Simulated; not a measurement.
# EuCoGe3: which magnetic order is lowest, part 2 of 2

Does EuCoGe3 prefer parallel or opposed moments?

Plane-wave spin-polarised DFT; first run at PBEsol with U = 6 eV on Eu f; each input names its own settings.

So far, largest site moment (μB): step 2 (start 1: ferro ++) 6.85; step 3 (run 2 (antiferro q=(1/2,1/2,1/2) +−−+)) 6.85; step 4 (run 3 (antiferro q=(0,0,1/2) +−−+)) 6.86; step 5 (start 4: antiferro q=(0,1/2,0) +−+−) 6.86.

In doubt: couplings from runs with rigid moments are approximate, which bears on exchange couplings and what follows from them.

### 6. Start 5: antiferro q=(0,1/2,0) +−−+

Level of this step: PBEsol with U = 6 eV on Eu f; plane-wave spin-polarised DFT, collinear, default PAW files, self-consistent single point.

This order needs a doubled cell of 10 atoms.

Input file input.yaml:

```yaml
crystal:
  lattice:
    - [-2.1443181821, 2.1443181821, 4.9292683347]
    - [4.2886363642, -4.2886363642, 9.8585366694]
    - [2.1443181821, 2.1443181821, -4.9292683347]
  atoms:
    - { symbol: Eu, position: [0.99712673, 0.498563365, 0.0], spin: 7.0 }
    - { symbol: Eu, position: [0.99712673, 0.998563365, 0.0], spin: -7.0 }
    - { symbol: Co, position: [0.65732027, 0.328660135, 0.0], spin: -2.0 }
    - { symbol: Co, position: [0.65732027, 0.828660135, 0.0], spin: 2.0 }
    - { symbol: Ge, position: [0.42741127, 0.213705635, 0.0] }
    - { symbol: Ge, position: [0.42741127, 0.713705635, 0.0] }
    - { symbol: Ge, position: [0.75062285, 0.125311425, 0.5] }
    - { symbol: Ge, position: [0.75062285, 0.625311425, 0.5] }
    - { symbol: Ge, position: [0.25062285, 0.375311425, 0.5] }
    - { symbol: Ge, position: [0.25062285, 0.875311425, 0.5] }
magnetization:
  spin_polarized: true
kpoints:
  mp_grid: { grid: [12, 6, 12] }
hamiltonian:
  xc: pbesol
  hubbard: { sites: [{ species: Eu, l: f, u_eff: 6.0 }] }
scf:
  occupations: { method: fermi_dirac, width: 0.05 }
  lower_state_search: "off"
checkpoint:
  write: ground.run
  compress: false
  write_wavefunctions: false
  write_every: 100000
```

Run with:

```
> dft run input.yaml --threads 8 --pin off --max-ram 15360MiB --backend cpu --events-out ev --progress --plain --runs-dir out
```

Numbers of over 12 decimals in the logs are rounded to 6 here.

Log:

```text
[...]
Crystal: 10 atoms, lattice volume = 181.322 Å³
Basis set: ecut = 420 eV, 3533 PW (Γ)
Bands: 102, of which v1, the nominal top of the filled ones, is band 76 counted from 1 (75 counted from 0)
Symmetry: 2 space group operations
[...]
k-points: 242 of 864 (time reversal used)
[...]
Starting moments: Σ|m| = 18 μB on 4 of 10 sites
[...]
Free energy (F): -53040.600638 eV
[...]
Internal energy: -53040.569263 eV  (E = F + TS)
E sigma→0 (E₀):  -53040.584951 eV
Entropy (-TS):   -0.031376 eV (-3.138 meV/atom)
Fermi energy:    13.097511 eV
[...]
Occupation matrices written to <dir>
[key lines of the parts left out:]
SCF converged after 20 iterations
Magnetization: 0.0000 μB (76.0000 up, 76.0000 down)
```

Wall time 1.9 min (8 threads of Arm Neoverse V2, shared host); peak memory 6.1 GiB; 15 min of CPU time.

The run ends antiferromagnetic, with moments up to 6.86 μB; some typed moments fell under 0.15 μB, 0.678 meV an atom below the first run in free energy.

### 7. Start 6: antiferro q=(1/2,1/2,1/2) +−+−

The cell is doubled to 10 atoms to hold this order.

input.yaml, the sections that differ from step 6:

```yaml
crystal:
  lattice:
    - [-4.2886363642, 4.2886363642, 9.8585366694]
    - [0.0, 0.0, 9.8585366694]
    - [0.0, 4.2886363642, 0.0]
  atoms:
    - { symbol: Eu, position: [0.0, 0.99712673, 0.0], spin: 7.0 }
    - { symbol: Eu, position: [0.5, 0.99712673, 0.0], spin: -7.0 }
    - { symbol: Co, position: [0.0, 0.65732027, 0.0], spin: 2.0 }
    - { symbol: Co, position: [0.5, 0.65732027, 0.0], spin: -2.0 }
    - { symbol: Ge, position: [0.0, 0.42741127, 0.0] }
    - { symbol: Ge, position: [0.5, 0.42741127, 0.0] }
    - { symbol: Ge, position: [0.0, 0.25062285, 0.5] }
    - { symbol: Ge, position: [0.5, 0.25062285, 0.5] }
    - { symbol: Ge, position: [0.5, 0.75062285, 0.5] }
    - { symbol: Ge, position: [0.0, 0.75062285, 0.5] }
kpoints:
  mp_grid: { grid: [6, 12, 12] }
# magnetization, hamiltonian, scf, checkpoint: as in step 6
```

Log:

```text
[...]
Crystal: 10 atoms, lattice volume = 181.322 Å³
Basis set: ecut = 420 eV, 3497 PW (Γ), FFT grids on a1−a2−a3, a2, a3
Bands: 102, of which v1, the nominal top of the filled ones, is band 76 counted from 1 (75 counted from 0)
Symmetry: 8 space group operations
[...]
k-points: 100 of 864 (time reversal used)
[...]
Free energy (F): -53040.597320 eV
[...]
Internal energy: -53040.565633 eV  (E = F + TS)
E sigma→0 (E₀):  -53040.581476 eV
Entropy (-TS):   -0.031688 eV (-3.169 meV/atom)
Fermi energy:    13.093640 eV
[...]
Occupation matrices written to <dir>
[key lines of the parts left out:]
SCF converged after 20 iterations
Magnetization: 0.0000 μB (76.0000 up, 76.0000 down)
```

Elapsed: 52 s, on 8 threads; peak memory 3 GiB; 6.8 min of CPU time.

The run ends antiferromagnetic, with moments up to 6.85 μB; some typed moments fell under 0.15 μB, 0.346 meV an atom below the first run in free energy.

### 8. Ranking

Lowest of the starts tried; no proof of the ground state; magnetic atoms are those with over 0.25 μB in the lowest state with moments; «order kept» is no where a typed moment turned over or fell under 0.15 μB. Ranking, by row:

```tsv
typed order	final state	order kept	energy over the lowest (meV an atom)	energy (meV a magnetic atom)	largest moment (μB)	net moment (μB a cell)	atoms
antiferro q=(0,1/2,0) +-+-	antiferromagnetic	no	0	0	6.857	0	10
antiferro q=(0,1/2,0) +--+	antiferromagnetic	no	0	0	6.857	0	10
antiferro q=(1/2,1/2,1/2) +--+	antiferromagnetic	no	0.332	1.659	6.854	0	10
antiferro q=(1/2,1/2,1/2) +-+-	antiferromagnetic	no	0.332	1.659	6.854	0	10
antiferro q=(0,0,1/2) +--+	antiferromagnetic	no	0.455	2.273	6.856	0	10
ferro ++	ferromagnetic	no	0.678	3.389	6.851	6.942	5
```

### 9. Outcome

| Item | Value |
| --- | --- |
| lowest state found | antiferromagnetic (typed antiferro q=(0,1/2,0) +−+−) |
| largest site moment in that state | 6.86 μB |
| net moment a cell in that state | 0 μB |
| next state | antiferromagnetic, 1.66 meV a magnetic atom higher |

**Reading.** Of the runs that finished, the antiferromagnetic state from the start «antiferro q=(0,1/2,0) +−+−» lies lowest, with moments up to 6.86 μB, 1.7 meV a magnetic atom below the next, another antiferromagnetic state. The two lowest states lie so close that the mesh, the functional or spin–orbit coupling could swap them. A coupling run on the lowest state with moments reads a negative rotation (-1.2 meV a cell at q = (0.21, -0.43, -0.21) of its cell, a point of a coarse mesh), so another order, collinear or not, may lie lower; for orders in the ranking the self-consistent energies outweigh this reading.

**Limits.** Only free energies at a smearing of 0.05 eV are compared; with states at the Fermi level the differences shift at zero width. Only 4 distinct collinear end states were compared; further patterns, canted and longer-period orders are not in the ranking. The cell is a computed entry of a database, at its computed volume; whether it is the phase that this substance takes at low temperature was not checked, so the results belong to this structure alone. The program's own search for lower states was off in the run that this rests on. The 4f shell is half filled, so it carries no orbital moment to first order.

[Logs and program files are shortened in this print: banners, set-up blocks, solver, clock and traceback lines can be left out without a mark of their own.]

[Logs are printed without paths, hosts, clocks, repeated set-up lines and the standing remarks that a program may print on its own settings, such as how far it seeks lower states.]

[Hosts, paths, dates, database ids (printed as entryN), source tags and the programs' standing remarks are cut or masked in the printed files.]

[Where a cell is said to come from a database of computed structures, the database is the Materials Project.]
